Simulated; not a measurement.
**Cost against accuracy in the optics of Cs2CdCl4**

Settings are changed, step by step, from a base run on Cs2CdCl4.

Calculated with an electronic-structure code; DFT, PBEsol, plane-wave PAW, default files, scalar-relativistic, independent-particle optical response without local fields.

### Step 1. Set-up

Symmetry: I4/mmm, No. 139, tetragonal system. Conventional cell: a = 5.260 Å, b = 5.260 Å, c = 16.880 Å, α = 90.00°, β = 90.00°, γ = 90.00°. Nearest to Cs lie 9 Cl at 3.51 to 3.72 Å. Nearest to Cd lie 6 Cl at 2.52 to 2.63 Å. Nearest to Cl lie 2 Cd at 2.63 Å and 4 Cs at 3.57 Å. Cl has 1 Cd at 2.52 Å and 5 Cs at 3.51 to 3.72 Å nearest. Farther neighbours and most contacts between anions are not listed.

### Step 2. Spectrum

The spectrum is a sum over vertical transitions between filled and empty bands at the fixed density, so many empty bands are needed.

input.yaml reads:

```yaml
crystal:
  lattice:
    - [-2.63, 2.63, 8.44]
    - [2.63, -2.63, 8.44]
    - [2.63, 2.63, -8.44]
  atoms:
    - { symbol: Cs, position: [0.643, 0.643, 0.0] }
    - { symbol: Cs, position: [0.357, 0.357, 0.0] }
    - { symbol: Cd, position: [0.0, 0.0, 0.0] }
    - { symbol: Cl, position: [0.0, 0.5, 0.5] }
    - { symbol: Cl, position: [0.5, 0.0, 0.5] }
    - { symbol: Cl, position: [0.851, 0.851, 0.0] }
    - { symbol: Cl, position: [0.149, 0.149, 0.0] }
kpoints:
  mp_grid: { grid: [7, 7, 7] }
scf:
  occupations: { method: fixed }
hamiltonian:
  xc: pbesol
  pseudopotentials: { kind: paw }
output:
  optics:
    e_range: [0, 14]
    de: 0.05
    sigma: 0.1
    nscf_kmesh: { grid: [6, 6, 6] }
    bands: { spectra_wanted_up_to: 14 }
```

Run with:

```sh
dft run input.yaml --threads 4 --pin off --max-ram 8192MiB --backend cpu --events-out ev --progress --plain --runs-dir out
```

Numbers of over 12 decimals in the logs are rounded to 6 here.

Log:

```text
[...]
Crystal: 7 atoms, lattice volume = 233.515 Å³
Basis set: ecut = 420 eV, 4589 PW (Γ), FFT grids on a1+a3, a2+a3, a3
Bands: 40, of which v1, the nominal top of the filled ones, is band 33 counted from 1 (32 counted from 0)
[...]
Space group: I4/mmm (ITA 139), of the structure as read, at distance tolerance 6.2e-5 Å
k-points: 40 of 343
[...]
preconditioner: auto → Resta (q_TF=auto, 2.210 Å⁻¹)  ε∞=3.2  [insulator: Δε(μ)=3.286 eV  Ē_g=12.567 eV  n_scr=32 (ndim 8)  ℏωp=18.5 eV  f_vac=0.125  ε∞_Penn≈3.2]
[...]
SCF 1 converged in 10 iterations: F = -23610.415664 eV  dr2 = 5.23e-12
[...]
SCF converged after 10 iterations
Free energy (F): -23610.415664 eV
[...]
Fermi energy:    2.692251 eV
[...]
(head of the table of spectra)
# eps_inf(xx yy zz) = 3.267656 3.267656 3.283771
# eps_inf_bands = all
# eps_inf_summed_bands(xx yy zz) = 3.206976 3.206976 3.223497
# eps_inf_completed(xx yy zz) = 3.267656 3.267656 3.283771
# k_sum = mesh_cells
# eps2_relative_error = 0.0047
# eps_inf_relative_error = 0.0043
# f_sum_n_eff(xx yy zz) = 43.333767 43.333767 43.420036 of n_electrons = 66.000000
# f_sum_n_eff_momentum_only(xx yy zz) = 47.927356 47.927356 48.131902
# n_bands = 96
# n_bands_set_by = photon_energy
# valid_up_to_ev = 19.745766
# evaluated_top_ev = 121.400000
# all_electron_strengths = true
# band_completion = completed
# lanczos_steps = 7
# wanted_up_to_ev = 14.000000
# change_inside_cells = 0.0001 (estimated)
```

Elapsed: 2.7 min, on 4 threads of Intel Xeon at 2.50GHz (Skylake/Cascade Lake), shared host; peak memory 2.4 GiB; 9.4 min of CPU time.

This step gave:

```
electronic dielectric constant ε∞, mean over x, y and z (by symmetry where fewer were run) : 3.273
absorption onset, first axis (α over 10⁴ cm⁻¹, or the direct gap if that lies higher)      : 3.853 eV
main peak of Im epsilon, first axis                                                        : 8.266 eV
least direct gap on the mesh                                                               : 3.853 eV
bands summed                                                                               : 96
spectra valid up to                                                                        : 19.75 eV
program's estimate of the k-sum error in Im epsilon                                        : 0.47 %
electrons in the f-sum                                                                     : 43.33
```

The Im ε has structure finer than the step of the table below, so its rows give means over 0.25 eV, whole bins alone (the curve runs from 0 to 14 eV). Peaks (eV: height): E ∥ x or y 6.200: 3.13, 8.250: 4.70, 12.200: 3.58; E ∥ z 6.200: 4.16, 7.650: 4.34, 12.250: 3.74, 13.050: 3.22.

Table of Im ε by photon energy; means over each step:

```csv
photon energy (eV),E ∥ x or y,E ∥ z
3.50,2.4e-5,0
3.75,0.0474,0.0225
4.00,0.504,0.438
4.25,1.07,0.791
4.50,1.35,0.875
4.75,1.36,0.791
5.00,1.24,0.696
5.25,1.14,0.653
5.50,1.14,0.873
5.75,1.61,1.80
6.00,2.30,2.90
6.25,3.00,3.71
6.50,2.36,2.72
6.75,2.21,2.69
7.00,2.25,3.17
7.25,2.69,3.63
7.50,3.26,3.87
7.75,3.31,3.92
8.00,3.38,3.20
8.25,4.46,3.00
8.50,3.60,3.13
8.75,2.99,3.31
9.00,3.00,2.94
9.25,3.07,2.93
9.50,2.63,2.81
9.75,2.03,2.52
10.00,1.90,2.43
10.25,1.84,2.20
10.50,1.90,2.21
10.75,1.98,2.60
11.00,2.33,2.61
11.25,2.31,2.76
11.50,2.50,2.51
11.75,3.03,2.47
12.00,3.44,2.93
12.25,3.46,3.62
12.50,2.65,2.82
12.75,2.23,2.66
13.00,2.44,3.14
13.25,3.07,3.13
13.50,3.69,3.03
13.75,3.81,2.89
```

### Step 3. Scissors of 0.4 eV

A scissors shift moves all empty bands up rigidly, as a cheap stand-in for the quasiparticle correction.

input.yaml: that of step 2 with these lines changed.

```diff
@@ -25,2 +25,3 @@
     sigma: 0.1
+    scissors: 0.4
     nscf_kmesh: { grid: [6, 6, 6] }
```

Log:

```text
[...]
Crystal: 7 atoms, lattice volume = 233.515 Å³
Basis set: ecut = 420 eV, 4589 PW (Γ), FFT grids on a1+a3, a2+a3, a3
Bands: 40, of which v1, the nominal top of the filled ones, is band 33 counted from 1 (32 counted from 0)
[...]
k-points: 40 of 343
[...]
SCF 1 converged in 10 iterations: F = -23610.415664 eV  dr2 = 5.23e-12
[...]
SCF converged after 10 iterations
Free energy (F): -23610.415664 eV
[...]
Fermi energy:    2.692251 eV
[...]
(head of the table of spectra)
# eps_inf(xx yy zz) = 3.168503 3.168503 3.185223
# eps_inf_bands = all
# eps_inf_summed_bands(xx yy zz) = 3.105751 3.105751 3.122408
# eps_inf_completed(xx yy zz) = 3.168503 3.168503 3.185223
# k_sum = mesh_cells
# eps2_relative_error = 0.0047
# eps_inf_relative_error = 0.0045
# f_sum_n_eff(xx yy zz) = 43.055453 43.055453 43.074467 of n_electrons = 66.000000
# f_sum_n_eff_momentum_only(xx yy zz) = 47.578816 47.578816 47.713780
# n_bands = 94
# n_bands_set_by = photon_energy
# valid_up_to_ev = 19.787678
# evaluated_top_ev = 121.250000
# all_electron_strengths = true
# band_completion = completed
# lanczos_steps = 7
# wanted_up_to_ev = 14.000000
# change_inside_cells = 0.0001 (estimated)
```

It took 2.5 min on 4 threads; peak memory 2.4 GiB; 8.6 min of CPU time.

Numbers from this step:

```
electronic dielectric constant ε∞, mean over x, y and z (by symmetry where fewer were run) : 3.174
absorption onset, first axis (α over 10⁴ cm⁻¹, or the direct gap if that lies higher)      : 4.253 eV
main peak of Im epsilon, first axis                                                        : 8.666 eV
least direct gap on the mesh                                                               : 4.253 eV
bands summed                                                                               : 94
spectra valid up to                                                                        : 19.79 eV
electrons in the f-sum                                                                     : 43.06
```

The runs together, line E ∥ x or y. The Im ε, E ∥ x or y by photon energy; read off at these points:

```csv
photon energy (eV),base run,scissors of 0.4 eV
3.500,0,0
3.750,0.0158,0
4.000,0.500,3.0e-5
4.250,1.09,0.135
4.500,1.37,0.765
4.750,1.36,1.22
5.000,1.24,1.40
5.250,1.14,1.31
5.500,1.09,1.20
5.750,1.65,1.09
6.000,2.27,1.29
6.200,3.13,1.67
6.250,3.09,1.71
6.500,2.30,2.82
6.750,2.25,2.85
7.000,2.22,2.12
7.250,2.69,2.22
7.500,3.27,2.34
7.650,3.50,2.69
7.750,3.34,2.93
8.000,3.27,3.46
8.250,4.70,3.08
8.500,3.53,3.84
8.650,3.08,4.70
8.750,2.97,4.43
9.000,2.96,3.17
9.250,3.09,2.92
9.500,2.69,3.15
9.750,2.00,2.92
10.000,1.91,2.31
10.250,1.84,1.97
10.500,1.92,1.83
10.750,1.94,1.86
11.000,2.41,1.91
11.250,2.31,2.11
11.500,2.49,2.30
11.750,3.03,2.36
12.000,3.45,2.63
12.200,3.58,3.18
12.250,3.57,3.32
12.500,2.57,3.48
12.600,2.42,3.58
12.750,2.18,3.24
13.000,2.45,2.42
13.250,3.05,2.18
13.500,3.68,2.63
13.750,3.83,3.47
14.000,3.89,3.83
```

ε∞ goes from 3.27 to 3.17, the least direct gap goes from 3.85 to 4.25 eV, the onset goes from 3.85 to 4.25 eV and the main peak goes from 8.27 to 8.67 eV, at about the same cost.

### Step 4. Scissors of 0.8 eV

The gap is opened by hand; the transitions move up and the static response falls.

input.yaml: that of step 3 with these lines changed.

```diff
@@ -25,3 +25,3 @@
     sigma: 0.1
-    scissors: 0.4
+    scissors: 0.8
     nscf_kmesh: { grid: [6, 6, 6] }
```

Log:

```text
[...]
Crystal: 7 atoms, lattice volume = 233.515 Å³
Basis set: ecut = 420 eV, 4589 PW (Γ), FFT grids on a1+a3, a2+a3, a3
Bands: 40, of which v1, the nominal top of the filled ones, is band 33 counted from 1 (32 counted from 0)
[...]
k-points: 40 of 343
[...]
SCF 1 converged in 10 iterations: F = -23610.415664 eV  dr2 = 5.23e-12
[...]
SCF converged after 10 iterations
Free energy (F): -23610.415664 eV
[...]
Fermi energy:    2.692251 eV
[...]
(head of the table of spectra)
# eps_inf(xx yy zz) = 3.078871 3.078871 3.095846
# eps_inf_bands = all
# eps_inf_summed_bands(xx yy zz) = 3.014097 3.014097 3.030437
# eps_inf_completed(xx yy zz) = 3.078871 3.078871 3.095846
# k_sum = mesh_cells
# eps2_relative_error = 0.0047
# eps_inf_relative_error = 0.0046
# f_sum_n_eff(xx yy zz) = 42.780695 42.780695 42.728502 of n_electrons = 66.000000
# f_sum_n_eff_momentum_only(xx yy zz) = 47.247224 47.247224 47.260427
# n_bands = 92
# n_bands_set_by = photon_energy
# valid_up_to_ev = 19.763233
# evaluated_top_ev = 121.400000
# all_electron_strengths = true
# band_completion = completed
# lanczos_steps = 7
# wanted_up_to_ev = 14.000000
# change_inside_cells = 0.0001 (estimated)
```

The job ended after 2.5 min (4 threads; peak memory 2.4 GiB).

Numbers from this step:

| Property | Result |
| --- | --- |
| electronic dielectric constant ε∞, mean over x, y and z (by symmetry where fewer were run) | 3.085 |
| absorption onset, first axis (α over 10⁴ cm⁻¹, or the direct gap if that lies higher) | 4.653 eV |
| main peak of Im epsilon, first axis | 9.066 eV |
| least direct gap on the mesh | 4.653 eV |
| bands summed | 92 |
| spectra valid up to | 19.76 eV |
| electrons in the f-sum | 42.78 |

The runs together, line E ∥ x or y. The Im ε, E ∥ x or y by photon energy; read off at these points:

```csv
photon energy (eV),base run,scissors of 0.8 eV
3.500,0,0
3.750,0.0158,0
4.000,0.500,0
4.250,1.09,0
4.500,1.37,0.00302
4.750,1.36,0.373
5.000,1.24,1.00
5.250,1.14,1.33
5.500,1.09,1.38
5.750,1.65,1.26
6.000,2.27,1.16
6.200,3.13,1.06
6.250,3.09,1.06
6.500,2.30,1.58
6.750,2.25,2.02
7.000,2.22,3.13
7.250,2.69,2.48
7.500,3.27,2.19
7.650,3.50,2.22
7.750,3.34,2.20
8.000,3.27,2.58
8.250,4.70,3.17
8.500,3.53,3.46
8.750,2.97,3.11
9.000,2.96,4.51
9.050,3.06,4.70
9.250,3.09,3.81
9.500,2.69,3.01
9.750,2.00,2.91
10.000,1.91,3.17
10.250,1.84,2.81
10.500,1.92,2.03
10.750,1.94,1.94
11.000,2.41,1.82
11.250,2.31,1.89
11.500,2.49,1.90
11.750,3.03,2.37
12.000,3.45,2.28
12.200,3.58,2.39
12.250,3.57,2.44
12.500,2.57,2.88
12.750,2.18,3.44
13.000,2.45,3.58
13.250,3.05,2.74
13.500,3.68,2.25
13.750,3.83,2.33
14.000,3.89,2.84
```

ε∞ goes from 3.27 to 3.08, the least direct gap goes from 3.85 to 4.65 eV, the onset goes from 3.85 to 4.65 eV and the main peak goes from 8.27 to 9.07 eV, at about the same cost.

### Step 5. Scissors of 1.2 eV

input.yaml: that of step 4 with these lines changed.

```diff
@@ -25,3 +25,3 @@
     sigma: 0.1
-    scissors: 0.8
+    scissors: 1.2
     nscf_kmesh: { grid: [6, 6, 6] }
```

Log:

```text
[...]
Crystal: 7 atoms, lattice volume = 233.515 Å³
Basis set: ecut = 420 eV, 4589 PW (Γ), FFT grids on a1+a3, a2+a3, a3
Bands: 40, of which v1, the nominal top of the filled ones, is band 33 counted from 1 (32 counted from 0)
[...]
k-points: 40 of 343
[...]
SCF 1 converged in 10 iterations: F = -23610.415664 eV  dr2 = 5.23e-12
[...]
SCF converged after 10 iterations
Free energy (F): -23610.415664 eV
[...]
Fermi energy:    2.692251 eV
[...]
(head of the table of spectra)
# eps_inf(xx yy zz) = 2.997128 2.997128 3.014489
# eps_inf_bands = all
# eps_inf_summed_bands(xx yy zz) = 2.928893 2.928893 2.945428
# eps_inf_completed(xx yy zz) = 2.997128 2.997128 3.014489
# k_sum = mesh_cells
# eps2_relative_error = 0.0048
# eps_inf_relative_error = 0.0042
# f_sum_n_eff(xx yy zz) = 42.344220 42.344220 42.297355 of n_electrons = 66.000000
# f_sum_n_eff_momentum_only(xx yy zz) = 46.718936 46.718936 46.715573
# n_bands = 89
# n_bands_set_by = photon_energy
# valid_up_to_ev = 19.540572
# evaluated_top_ev = 121.250000
# all_electron_strengths = true
# band_completion = completed
# lanczos_steps = 8
# wanted_up_to_ev = 14.000000
# change_inside_cells = 0.0002 (estimated)
```

Run time: 2.3 min. Hardware: 4 threads; peak memory 2.2 GiB.

Read-outs, printed or worked out from the files:

- electronic dielectric constant ε∞, mean over x, y and z (by symmetry where fewer were run): 3.003
- absorption onset, first axis (α over 10⁴ cm⁻¹, or the direct gap if that lies higher): 5.053 eV
- main peak of Im epsilon, first axis: 9.466 eV
- least direct gap on the mesh: 5.053 eV
- bands summed: 89
- spectra valid up to: 19.54 eV
- program's estimate of the k-sum error in Im epsilon: 0.48 %
- electrons in the f-sum: 42.34

The Im ε, E ∥ x or y has structure finer than the step of the table below, so its rows give means over 0.5 eV, whole bins alone (the curve runs from 0 to 14 eV). Peaks (eV: height): base run 6.20: 3.13, 8.25: 4.70, 12.20: 3.58; scissors of 1.2 eV 7.40: 3.13, 9.45: 4.70, 13.40: 3.58.

The runs together, line E ∥ x or y. Table of Im ε, E ∥ x or y by photon energy; means over each step:

```csv
photon energy (eV),base run,scissors of 1.2 eV
3.0,0,0
3.5,0.00113,0
4.0,0.516,0
4.5,1.31,0
5.0,1.25,0.165
5.5,1.23,1.11
6.0,2.34,1.33
6.5,2.46,1.13
7.0,2.32,1.73
7.5,3.20,2.77
8.0,3.58,2.20
8.5,3.70,2.81
9.0,3.02,3.29
9.5,2.58,4.12
10.0,1.90,3.00
10.5,1.89,2.97
11.0,2.25,2.04
11.5,2.55,1.86
12.0,3.42,2.09
12.5,2.74,2.36
13.0,2.47,3.11
13.5,3.64,3.21
```

ε∞ goes from 3.27 to 3.00, the least direct gap goes from 3.85 to 5.05 eV, the onset goes from 3.85 to 5.05 eV and the main peak goes from 8.27 to 9.47 eV, at about the same cost.

### Step 6. Scissors of 1.6 eV

input.yaml: that of step 5 with these lines changed.

```diff
@@ -25,3 +25,3 @@
     sigma: 0.1
-    scissors: 1.2
+    scissors: 1.6
     nscf_kmesh: { grid: [6, 6, 6] }
```

Log:

```text
[...]
Crystal: 7 atoms, lattice volume = 233.515 Å³
Basis set: ecut = 420 eV, 4589 PW (Γ), FFT grids on a1+a3, a2+a3, a3
Bands: 40, of which v1, the nominal top of the filled ones, is band 33 counted from 1 (32 counted from 0)
[...]
k-points: 40 of 343
[...]
SCF 1 converged in 10 iterations: F = -23610.415664 eV  dr2 = 5.23e-12
[...]
SCF converged after 10 iterations
Free energy (F): -23610.415664 eV
[...]
Fermi energy:    2.692251 eV
[...]
(head of the table of spectra)
# eps_inf(xx yy zz) = 2.922507 2.922507 2.939844
# eps_inf_bands = all
# eps_inf_summed_bands(xx yy zz) = 2.850479 2.850479 2.867418
# eps_inf_completed(xx yy zz) = 2.922507 2.922507 2.939844
# k_sum = mesh_cells
# eps2_relative_error = 0.0049
# eps_inf_relative_error = 0.0049
# f_sum_n_eff(xx yy zz) = 41.923295 41.923295 41.910357 of n_electrons = 66.000000
# f_sum_n_eff_momentum_only(xx yy zz) = 46.159342 46.159342 46.206457
# n_bands = 87
# n_bands_set_by = photon_energy
# valid_up_to_ev = 19.302741
# evaluated_top_ev = 121.400000
# all_electron_strengths = true
# band_completion = completed
# lanczos_steps = 7
# wanted_up_to_ev = 14.000000
# change_inside_cells = 0.0002 (estimated)
```

Elapsed: 2.2 min, on 4 threads; peak memory 2.2 GiB; 7.9 min of CPU time.

Read-outs, printed or worked out from the files:

```
electronic dielectric constant ε∞, mean over x, y and z (by symmetry where fewer were run) : 2.928
absorption onset, first axis (α over 10⁴ cm⁻¹, or the direct gap if that lies higher)      : 5.453 eV
main peak of Im epsilon, first axis                                                        : 9.866 eV
least direct gap on the mesh                                                               : 5.453 eV
bands summed                                                                               : 87
spectra valid up to                                                                        : 19.30 eV
program's estimate of the k-sum error in Im epsilon                                        : 0.49 %
electrons in the f-sum                                                                     : 41.92
```

[end of part 1 of 2]

[Logs are printed without paths, hosts, clocks, repeated set-up lines and the standing remarks that a program may print on its own settings, such as how far it seeks lower states.]

[Hosts, paths, dates, database ids (printed as entryN), source tags and the programs' standing remarks are cut or masked in the printed files.]
